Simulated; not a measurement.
# The (100) face of hcp Sc (10-atom slab): surface electronic structure

Aim: the bands that angle-resolved photoemission would see on the (100) face of hcp Sc (10-atom slab), and the vacuum level.

Program: an electronic-structure code. Level of theory: DFT, PBEsol, plane-wave PAW, default files, scalar-relativistic. Results are calculated unless marked as measured.

Report form: the programs' logs are mostly left out.

## (1) Starting point

The structure is hexagonal, space group P6_3/mmc (No. 194). Conventional cell: a = 3.309 Å, b = 3.309 Å, c = 5.273 Å, α = 90.00°, β = 90.00°, γ = 120.00°. Nearest to Sc lie 12 Sc at 3.26 to 3.31 Å.

## (2) The crystal that the slab is cut from

The crystal itself, as given and without relaxation, is the reference for what the surface changes.

input.yaml reads:

```yaml
crystal:
  lattice:
    - [3.309, 0.0, 0.0]
    - [-1.6545, 2.8656780611, 0.0]
    - [0.0, 0.0, 5.2733]
  atoms:
    - { symbol: Sc, position: [0.6666666667, 0.3333333333, 0.75] }
    - { symbol: Sc, position: [0.3333333333, 0.6666666667, 0.25] }
kpoints:
  mp_grid: { grid: [12, 12, 4] }
scf:
  occupations: { method: fermi_dirac, width: 0.05 }
  n_extra_bands: 4
hamiltonian:
  xc: pbesol
  pseudopotentials: { kind: paw }
output:
  forces: true
  stress: true
```

Launch:

```
dft run input.yaml --threads 4 --pin off --max-ram 12288MiB --backend cpu --events-out ev --progress --plain --runs-dir out
```

Elapsed: 5 s, on 4 threads of Intel Xeon at 2.50GHz (Skylake/Cascade Lake), shared host; peak memory 0.38 GiB.

This step gave:

- free energy: -4222.7311 eV
- energy at zero smearing: -4222.7162 eV
- smearing term TS: 0.02995 eV
- Fermi energy: 8.994 eV
- symmetry operations: 24
- pressure: -2.942 GPa

At -2.9 GPa the cell is away from the equilibrium volume of this level: left free, it would shrink.

## (3) Relaxation

System of this step: Sc. The cell holds 10 atoms: 10 Sc. Its edges and angles: a = 3.309 Å, b = 5.273 Å, c = 28.418 Å, α = 90.0°, β = 90.0°, γ = 90.0°. It derives from Sc. How the cell was made: stoichiometric; both faces alike. Regions: L1, 1 atom (1 Sc); L2, 1 atom (1 Sc); L3, 1 atom (1 Sc); mid, 2 atoms (2 Sc); rest, 5 atoms (5 Sc). Vacuum lies along c.

The cut or typed positions aren't at rest, and spectra shift with geometry, so the relaxation comes first. 4 atoms are held to stand for the bulk.

input.yaml reads:

```yaml
crystal:
  lattice:
    - [3.309, 0.0, 0.0]
    - [0.0, 5.2733, 0.0]
    - [0.0, 0.0, 28.4179382648]
  atoms:
    - { symbol: Sc, position: [0.75, 0.25, 0.718487671] }
    - { symbol: Sc, position: [0.25, 0.75, 0.684874183] }
    - { symbol: Sc, position: [0.25, 0.25, 0.617647207] }
    - { symbol: Sc, position: [0.75, 0.75, 0.584033719] }
    - { symbol: Sc, position: [0.75, 0.25, 0.516806744] }
    - { symbol: Sc, position: [0.25, 0.75, 0.483193256] }
    - { symbol: Sc, position: [0.25, 0.25, 0.415966281] }
    - { symbol: Sc, position: [0.75, 0.75, 0.382352793] }
    - { symbol: Sc, position: [0.75, 0.25, 0.315125817] }
    - { symbol: Sc, position: [0.25, 0.75, 0.281512329] }
kpoints:
  mp_grid: { grid: [10, 6, 1] }
scf:
  occupations: { method: fermi_dirac, width: 0.05 }
  n_extra_bands: 10
hamiltonian:
  xc: pbesol
  pseudopotentials: { kind: paw }
output:
  forces: true
  write_potential: true
  volumetric_format: []
relax:
  f_tol: 0.03
  max_steps: 45
  constraints: [{ sites: [3, 4, 5, 6] }]
```

Elapsed: 2 min, on 4 threads; peak memory 1.4 GiB; 5 min of CPU time.

Step by step:

| step | energy less that of the first step (eV) | largest force component (eV/Å) |
| --- | --- | --- |
| 1 | 0.0000 | 0.4635 |
| 2 | -0.1729 | 0.0724 |
| 3 | -0.1744 | 0.0247 |

The run keeps the 8 symmetry operations that it works with, so distortions that break them were not tested.

The atoms that moved most (Å):

| atom | dx | dy | dz | length |
| --- | --- | --- | --- | --- |
| Sc1 | 0.000 | 0.000 | -0.214 | 0.214 |
| Sc10 | 0.000 | 0.000 | 0.214 | 0.214 |
| Sc9 | 0.000 | 0.000 | 0.193 | 0.193 |
| Sc2 | 0.000 | 0.000 | -0.193 | 0.193 |
| Sc3 | 0.000 | 0.000 | -0.008 | 0.008 |
| Sc8 | 0.000 | 0.000 | 0.008 | 0.008 |

Numbers from this step:

* free energy: -21110.8384 eV
* energy at zero smearing: -21110.7524 eV
* smearing term TS: 0.1720 eV
* Fermi energy: 2.865 eV
* symmetry operations: 8
* work function, upper face: 3.553 eV
* work function, lower face: 3.553 eV

The relaxation ends 17 meV an atom lower, with a largest force component of 0.025 eV/Å on the free atoms.

## (4) Layer-resolved bands, DOS and potential

The main run: bands along the zone's path, each state's share in the top and middle regions, the DOS and the planar potential.

input.yaml reads:

```yaml
crystal:
  lattice:
    - [3.309, 0.0, 0.0]
    - [0.0, 5.2733, 0.0]
    - [0.0, 0.0, 28.4179382648]
  atoms:
    - { symbol: Sc, position: [0.75, 0.25, 0.7109459407] }
    - { symbol: Sc, position: [0.25, 0.75, 0.6780777012] }
    - { symbol: Sc, position: [0.25, 0.25, 0.6173724246] }
    - { symbol: Sc, position: [0.75, 0.75, 0.584033719] }
    - { symbol: Sc, position: [0.75, 0.25, 0.516806744] }
    - { symbol: Sc, position: [0.25, 0.75, 0.483193256] }
    - { symbol: Sc, position: [0.25, 0.25, 0.415966281] }
    - { symbol: Sc, position: [0.75, 0.75, 0.3826275754] }
    - { symbol: Sc, position: [0.75, 0.25, 0.3219222988] }
    - { symbol: Sc, position: [0.25, 0.75, 0.2890540593] }
kpoints:
  mp_grid: { grid: [12, 8, 1] }
scf:
  occupations: { method: fermi_dirac, width: 0.05 }
  n_extra_bands: 15
hamiltonian:
  xc: pbesol
  pseudopotentials: { kind: paw }
output:
  forces: true
  write_potential: true
  volumetric_format: []
  efg: { contact_densities: true }
  dos:
    projected: true
    de: 0.05
    e_range: [-30, 12]
    method: { smearing: { sigma: 0.15, scheme: gaussian } }
  eigenstates:
    kpoints:
      - [0.5, 0.0, 0.0]
      - [0.46428571, 0.0, 0.0]
      - [0.42857143, 0.0, 0.0]
      - [0.39285714, 0.0, 0.0]
      - [0.35714286, 0.0, 0.0]
      - [0.32142857, 0.0, 0.0]
      # [... 40 more points ...]
      - [0.5, 0.1, 0.0]
      - [0.5, 0.05, 0.0]
    e_range: [-8.0, 4.0]
    unfold:
      supercell_matrix: [[1, 0, 0], [0, 1, 0], [0, 0, 1]]
      layers:
        axis: 3
        edges: [0.148298, 0.352275, 0.436779, 0.563221, 0.647725, 0.851701]
```

Run time: 1.9 min. Hardware: 4 threads; peak memory 1.9 GiB; 5.5 min of CPU time.

Numbers from this step:

* free energy: -21110.8352 eV
* energy at zero smearing: -21110.7475 eV
* smearing term TS: 0.1754 eV
* Fermi energy: 2.864 eV
* zero of energy: Fermi level
* share of occupied states in no projected shell: 0.0147 of the occupied states in the window
* DOS at the Fermi level: 21.31 states/eV/cell
* work function, upper face: 3.556 eV
* work function, lower face: 3.556 eV

A(k,E), total over k along the path and E. Zero: Fermi level.

Values in eV⁻¹, 12 rows by 16 columns, each cell a mean:
```
 3.5  4.6  7.1  7.0  4.4  5.5  7.2 10.9 12.7 14.8 14.7 11.8 12.6  9.1  4.1  3.6
 9.5  9.7  8.8  7.1  6.4  6.4  7.1  6.2  5.9  6.2  9.2 12.1 10.6 11.2 11.5 10.1
11.8 11.2  8.2  7.5  6.7  5.8  2.2  0.5  0.4  1.8  4.0  5.1  4.1  5.1  8.0 11.2
 3.8  1.8  1.6  2.6  2.6  3.0  3.8  4.2  4.8  3.9  3.7  6.4  9.2  8.4  6.8  5.1
 1.8  1.7  1.2  1.1  1.3  1.5  3.4  3.4  3.2  3.2  4.5  2.0  0.3  0.3  0.4  0.6
 0.2  1.8  1.6  1.0  1.3  1.3  1.3  3.4  3.2  4.4  1.3  0.1  0.1  0.1  0.1  0.1
 0.1  0.5  1.8  1.3  1.4  1.4  1.5  2.0  2.2  0.4  0.1  0.1  0.0  0.0  0.0  0.0
 0.0  0.0  0.7  2.0  1.4  1.8  1.8  0.4  0.1  0.1  0.0  0.0  0.0  0.0  0.0  0.0
 0.0  0.0  0.0  0.3  1.3  0.9  0.1  0.0  0.0  0.0  0.0  0.0  0.0  0.0  0.0  0.0
 0.0  0.0  0.0  0.0  0.0  0.0  0.0  0.0  0.0  0.0  0.0  0.0  0.0  0.0  0.0  0.0
 0.0  0.0  0.0  0.0  0.0  0.0  0.0  0.0  0.0  0.0  0.0  0.0  0.0  0.0  0.0  0.0
 0.0  0.0  0.0  0.0  0.0  0.0  0.0  0.0  0.0  0.0  0.0  0.0  0.0  0.0  0.0  0.0
```
Columns: k along the path (Å⁻¹) from 0 to 3.09 (not evenly spaced); rows upwards: E (eV) from -7.7 to 0.981.

A(k,E), top over k along the path and E. Zero: Fermi level.

Ten even steps from '0' (0.00 eV⁻¹) to '9' (4.47 eV⁻¹), each cell a mean:
```
011113663467679986788977531000
444787321112233357776567765444
555422333332223334445755567765
766555332233332221123100023577
555433332210000000121221222234
210010112222100001222247644332
110000000011122222112332222221
111010000011111211222100000000
000001000000112222121000000000
000010011111011012100000000000
000001000000111211000000000000
000000111111000000000000000000
000001000000100000000000000000
000000010111000000000000000000
000000000000000000000000000000
000000000000000000000000000000
000000000000000000000000000000
000000000000000000000000000000
000000000000000000000000000000
000000000000000000000000000000
000000000000000000000000000000
000000000000000000000000000000
```
Columns: k along the path (Å⁻¹) from 0 to 3.09 (not evenly spaced); rows upwards: E (eV) from -7.7 to 0.981.

A(k,E), middle over k along the path and E. Zero: Fermi level.

Ten even steps from '_' (0.0 eV⁻¹) to '@' (4.8 eV⁻¹), each cell a mean:
```
......::..::::......::::::--******##++======**####++::..__..
______..::............::--==----==**%%@@##++==--::....______
....------======--------====----==----==##@@@@@@@@%%==::....
%%%%%%%%%%**==--::::--::..____________..::..______::**%%%%##
%%##**++==----======::______________....__::..__..::--++##%%
..::..__..............--::..______..::::::::--======--......
::..______............__..::::::::::....::--********++==--::
::....________........::............::::::==__________..::--
__..__..________________::..::::::::__::--__________________
____..__..________________::..____..--::____________________
____..____..____________..........--..______________________
______..____............____::--::__________________________
________..________________..________________________________
__________..____________..__________________________________
____________....__......____________________________________
________________....________________________________________
____________________________________________________________
____________________________________________________________
____________________________________________________________
____________________________________________________________
____________________________________________________________
____________________________________________________________
```
Columns: k along the path (Å⁻¹) from 0 to 3.09 (not evenly spaced); rows upwards: E (eV) from -7.7 to 0.981.

Peaks of A(k,E) at the labelled points: for each region the eleven nearest the zero at most, each over 6 % of that point's highest, and the highest may be left out; weight and spread sum the levels within three half widths or 0.3 eV, so near peaks share levels. Peaks of the spectral function, the first 40 of 105 rows:

| point | weight on | E (eV) | A (1/eV) | weight near the peak | rms spread of levels (eV) |
| --- | --- | --- | --- | --- | --- |
| X | total | -1.68 | 14.17 | 4 | 0.07 |
| X | total | -1.06 | 13.82 | 4 | 0.127 |
| X | total | -0.8 | 16.75 | 8 | 0.172 |
| X | total | -0.68 | 18.47 | 8 | 0.143 |
| X | total | -0.6 | 18.11 | 10 | 0.179 |
| X | total | -0.4 | 18.46 | 10 | 0.165 |
| X | total | -0.3 | 23.31 | 10 | 0.179 |
| X | total | -0.06 | 14.09 | 6 | 0.114 |
| X | total | 0.48 | 12.84 | 2 | 0 |
| X | top | -1.8 | 1.422 | 0.557 | 0.065 |
| X | top | -1.68 | 2.551 | 0.557 | 0.065 |
| X | top | -1.06 | 3.221 | 0.987 | 0.127 |
| X | top | -0.8 | 3.807 | 1.281 | 0.156 |
| X | top | -0.7 | 2.411 | 1.332 | 0.175 |
| X | top | -0.4 | 4.391 | 1.652 | 0.142 |
| X | top | -0.28 | 4.996 | 2.305 | 0.149 |
| X | top | -0.04 | 6.227 | 1.78 | 0.119 |
| X | top | 0.48 | 5.795 | 0.923 | 0 |
| X | middle | -1.8 | 5.572 | 1.224 | 0.064 |
| X | middle | -1.68 | 3.043 | 1.224 | 0.064 |
| X | middle | -1.06 | 2.122 | 0.372 | 0.104 |
| X | middle | -0.68 | 7.268 | 2.203 | 0.087 |
| X | middle | -0.6 | 8.182 | 2.626 | 0.139 |
| X | middle | -0.28 | 6.096 | 1.387 | 0.078 |
| X | middle | -0.06 | 0.989 | 1.179 | 0.063 |
| Γ | total | -1.04 | 7.465 | 4 | 0.194 |
| Γ | total | -0.74 | 14.72 | 5 | 0.171 |
| Γ | total | -0.5 | 7.961 | 5 | 0.199 |
| Γ | total | -0.2 | 9.582 | 3 | 0.079 |
| Γ | total | -0.16 | 9.941 | 3 | 0.079 |
| Γ | total | -0.04 | 8.541 | 5 | 0.173 |
| Γ | total | 0.2 | 12.74 | 3 | 0.108 |
| Γ | total | 0.64 | 7.521 | 2 | 0.073 |
| Γ | total | 0.78 | 7.862 | 3 | 0.182 |
| Γ | top | -1.2 | 1.889 | 0.51 | 0.086 |
| Γ | top | -1.04 | 1.793 | 0.897 | 0.195 |
| Γ | top | -0.74 | 2.728 | 0.958 | 0.187 |
| Γ | top | -0.5 | 1.682 | 0.89 | 0.201 |
| Γ | top | -0.14 | 2.253 | 0.745 | 0.08 |
| Γ | top | -0.02 | 2.571 | 1.073 | 0.16 |

The DOS has structure finer than the step of the table below, so its rows give means over 1 eV, whole bins alone (the curve runs from -30.0 to 0.725 eV). Peaks (eV: height): total -27.9: 92.6, -0.2: 22.1; Sc 3d -0.2: 18.6, 0.5: 14.3; Sc 4s -3.3: 2.29, -1.8: 3.60, -0.2: 1.50; Sc 4p* 0.0: 2.25, 0.5: 1.57; Sc 3p -27.9: 92.0.

* holds the states left over by the projection beside any projected weight of its own. The DOS by E, zero at the Fermi level; means over each step; values in states/eV/cell:

| E (eV) | total | Sc 3d | Sc 4s | Sc 4p* | Sc 3p |
| --- | --- | --- | --- | --- | --- |
| -29 | 2.96 | 0.00796 | 0.00881 | 0 | 2.94 |
| -28 | 56.1 | 0.171 | 0.170 | 0 | 55.7 |
| -27 | 0.947 | 0.00175 | 0.00110 | 0 | 0.944 |
| -26 | 0 | 0 | 0 | 0 | 0 |
| -25 | 0 | 0 | 0 | 0 | 0 |
| -24 | 0 | 0 | 0 | 0 | 0 |
| -23 | 0 | 0 | 0 | 0 | 0 |
| -22 | 0 | 0 | 0 | 0 | 0 |
| -21 | 0 | 0 | 0 | 0 | 0 |
| -20 | 0 | 0 | 0 | 0 | 0 |
| -19 | 0 | 0 | 0 | 0 | 0 |
| -18 | 0 | 0 | 0 | 0 | 0 |
| -17 | 0 | 0 | 0 | 0 | 0 |
| -16 | 0 | 0 | 0 | 0 | 0 |
| -15 | 0 | 0 | 0 | 0 | 0 |
| -14 | 0 | 0 | 0 | 0 | 0 |
| -13 | 0 | 0 | 0 | 0 | 0 |
| -12 | 0 | 0 | 0 | 0 | 0 |
| -11 | 0 | 0 | 0 | 0 | 0 |
| -10 | 0 | 0 | 0 | 0 | 0 |
| -9 | 0 | 0 | 0 | 0 | 0 |
| -8 | 0 | 0 | 0 | 0 | 0 |
| -7 | 0 | 0 | 0 | 0 | 0 |
| -6 | 0 | 0 | 0 | 0 | 0 |
| -5 | 0.333 | 0.00139 | 0.329 | 0.00278 | 0 |
| -4 | 1.50 | 0.0466 | 1.43 | 0.0270 | 0 |
| -3 | 2.70 | 0.339 | 2.29 | 0.0719 | 0 |
| -2 | 5.47 | 2.21 | 3.08 | 0.181 | 0 |
| -1 | 10.4 | 7.95 | 1.96 | 0.466 | 0 |
| 0 | 18.1 | 15.5 | 0.968 | 1.67 | 0 |

Simulated valence spectra by photon energy, shown to 13 eV, since a deeper line would dwarf them at some energies; the 100 % can be that line's tail at the edge; this run's widths, added to any smearing of the DOS itself: Gaussian 0.1 eV, Lorentzian 0.1 eV plus 0.08 an eV of depth. Intensity against binding energy, zero at the Fermi level; values in % of the maximum within 13 eV:

| binding energy (eV) | 21.2 eV | 60 eV | 100 eV | 1486.7 eV | 5950 eV |
| --- | --- | --- | --- | --- | --- |
| -1.0 | 1.09 | 1.02 | 1.12 | 5.26 | 2.75 |
| -0.5 | 2.82 | 2.69 | 2.81 | 7.37 | 4.06 |
| 0.0 | 57.0 | 57.5 | 57.4 | 57.5 | 27.6 |
| 0.5 | 65.7 | 57.7 | 59.5 | 73.2 | 39.1 |
| 1.0 | 44.1 | 38.9 | 40.4 | 82.1 | 70.8 |
| 1.5 | 24.8 | 20.3 | 21.7 | 85.1 | 92.4 |
| 2.0 | 11.6 | 9.73 | 10.6 | 75.7 | 91.3 |
| 2.5 | 5.79 | 5.04 | 5.63 | 65.1 | 81.7 |
| 3.0 | 3.07 | 2.70 | 3.15 | 52.9 | 67.0 |
| 3.5 | 1.83 | 1.62 | 1.99 | 45.1 | 57.3 |
| 4.0 | 1.04 | 0.900 | 1.19 | 33.9 | 42.5 |
| 4.5 | 0.612 | 0.516 | 0.745 | 24.0 | 28.7 |
| 5.0 | 0.324 | 0.277 | 0.450 | 13.4 | 13.3 |
| 5.5 | 0.194 | 0.178 | 0.331 | 8.46 | 5.75 |
| 6.0 | 0.143 | 0.136 | 0.288 | 7.47 | 4.03 |
| 6.5 | 0.112 | 0.111 | 0.266 | 7.24 | 3.42 |
| 7.0 | 0.0915 | 0.0937 | 0.254 | 7.27 | 3.14 |
| 7.5 | 0.0764 | 0.0813 | 0.248 | 7.43 | 3.02 |
| 8.0 | 0.0649 | 0.0721 | 0.246 | 7.66 | 2.99 |
| 8.5 | 0.0559 | 0.0650 | 0.247 | 7.95 | 3.00 |
| 9.0 | 0.0487 | 0.0596 | 0.250 | 8.30 | 3.06 |
| 9.5 | 0.0429 | 0.0554 | 0.256 | 8.69 | 3.15 |
| 10.0 | 0.0380 | 0.0521 | 0.263 | 9.13 | 3.26 |
| 10.5 | 0.0340 | 0.0496 | 0.273 | 9.61 | 3.39 |
| 11.0 | 0.0305 | 0.0478 | 0.284 | 10.1 | 3.55 |
| 11.5 | - | 0.0465 | 0.296 | 10.7 | 3.73 |
| 12.0 | - | 0.0457 | 0.311 | 11.4 | 3.93 |
| 12.5 | - | 0.0453 | 0.328 | 12.1 | 4.16 |

Maxima picked by a test of local sharpness, so broad peaks and shoulders can be missing; peaks within 0.45 eV of a curve's cut are left out. Valence peaks, by row:

| photon energy (eV) | binding energy (eV) | height (% of the maximum within 13 eV) | main shell | its share (%) |
| --- | --- | --- | --- | --- |
| 21.2 | 0.2 | 100 | Sc 3d | 99.22 |
| 60 | 0.15 | 100 | Sc 3d | 99.27 |
| 100 | 28.2 | 51.73 | Sc 3p | 99.52 |
| 100 | 0.15 | 100 | Sc 3d | 98.8 |
| 1487 | 28 | 2006 | Sc 3p | 99.94 |
| 1487 | 1.65 | 87.13 | Sc 4s | 79.07 |
| 1487 | 1.15 | 83.21 | Sc 4s | 65.36 |
| 1487 | 0.2 | 100 | Sc 3d | 58.61 |
| 5950 | 27.95 | 671.6 | Sc 3p | 99.78 |
| 5950 | 1.75 | 100 | Sc 4s | 97.39 |
| 5950 | 0.2 | 50 | Sc 4s | 84.11 |

The planar mean, electrostatic potential oscillates, so the rows of the table below give means over windows of 2.66 Å about each position, cut where the curve ends. Its maxima inside the range that stand out by 2 % of the span (Å: eV): 10.1: -1.75, 12.7: -0.809, 15.7: -0.809, 18.4: -1.75. Its minima: 8.6: -8.79, 11.4: -8.34, 14.2: -8.38, 17.0: -8.34, 19.8: -8.79.

From the Fermi level. Table of planar mean, electrostatic potential by z; means over each step:

| z (Å) | planar mean, electrostatic potential (eV) |
| --- | --- |
| 1.33 | 3.56 |
| 3.99 | 3.54 |
| 6.65 | 1.32 |
| 9.31 | -5.79 |
| 11.97 | -5.20 |
| 14.63 | -5.38 |
| 17.29 | -5.61 |
| 19.95 | -5.51 |
| 22.61 | 3.09 |
| 25.27 | 3.55 |
| 27.93 | 3.56 |

Shapes are the site's partial DOS without matrix elements, which overweights lines from ligand s bands. Intensity, Sc L-alpha against emission energy less the core level's binding energy, zero at the Fermi level; read off at these points:

| emission energy less the core level's binding energy (eV) | intensity, Sc L-alpha (% of the unpolarised maximum) |
| --- | --- |
| -29.0 | 0.293 |
| -28.0 | 0.431 |
| -27.0 | 0.295 |
| -26.0 | 0.145 |
| -25.0 | 0.0808 |
| -24.0 | 0.0541 |
| -23.0 | 0.0415 |
| -22.0 | 0.0351 |
| -21.0 | 0.0320 |
| -20.0 | 0.0309 |
| -19.0 | 0.0310 |
| -18.0 | 0.0322 |
| -17.0 | 0.0343 |
| -16.0 | 0.0373 |
| -15.0 | 0.0415 |
| -14.0 | 0.0470 |
| -13.0 | 0.0541 |
| -12.0 | 0.0635 |
| -11.0 | 0.0762 |
| -10.0 | 0.0935 |
| -9.0 | 0.118 |
| -8.0 | 0.155 |
| -7.0 | 0.213 |
| -6.0 | 0.317 |
| -5.0 | 0.556 |
| -4.0 | 1.45 |
| -3.0 | 5.21 |
| -2.0 | 23.1 |
| -1.0 | 72.8 |
| -0.4 | 99.6 |
| 0.0 | 72.5 |
| 1.0 | 4.03 |

Sums over each group's atoms; left-over states aren't shared out by site. Site centres, by row:

| group | element | shell | occupied states | centre of occupied part (eV) | centre up to the window's top (eV) |
| --- | --- | --- | --- | --- | --- |
| layer 1 | Sc | 4s | 1.056 | -2.324 | -2.071 |
| layer 1 | Sc | 3p | 5.971 | -28.38 | -28.38 |
| layer 1 | Sc | 3d | 1.792 | -0.8687 | -0.2494 |
| layer 2 | Sc | 4s | 0.9947 | -2.725 | -2.469 |
| layer 2 | Sc | 3p | 5.964 | -28 | -28 |
| layer 2 | Sc | 3d | 1.888 | -0.9936 | -0.4273 |
| layer 3 | Sc | 4s | 0.9536 | -3.008 | -2.851 |
| layer 3 | Sc | 3p | 5.959 | -27.75 | -27.75 |
| layer 3 | Sc | 3d | 1.948 | -1.13 | -0.7087 |
| middle | Sc | 4s | 1.938 | -2.935 | -2.821 |
| middle | Sc | 3p | 11.93 | -27.95 | -27.95 |
| middle | Sc | 3d | 3.849 | -1.059 | -0.5922 |
| other layers | Sc | 4s | 4.909 | -2.788 | -2.598 |
| other layers | Sc | 3p | 29.81 | -27.95 | -27.95 |
| other layers | Sc | 3d | 9.47 | -1.035 | -0.528 |

[end of part 1 of 2]

[Logs are printed without paths, hosts, clocks, repeated set-up lines and the standing remarks that a program may print on its own settings, such as how far it seeks lower states.]

[Hosts, paths, dates, database ids (printed as entryN), source tags and the programs' standing remarks are cut or masked in the printed files.]

[Maps of the electrostatic potential energy from the program leave out the sawtooth potential of an applied field or a dipole correction, so their vacuum need not be flat; work functions include it.]
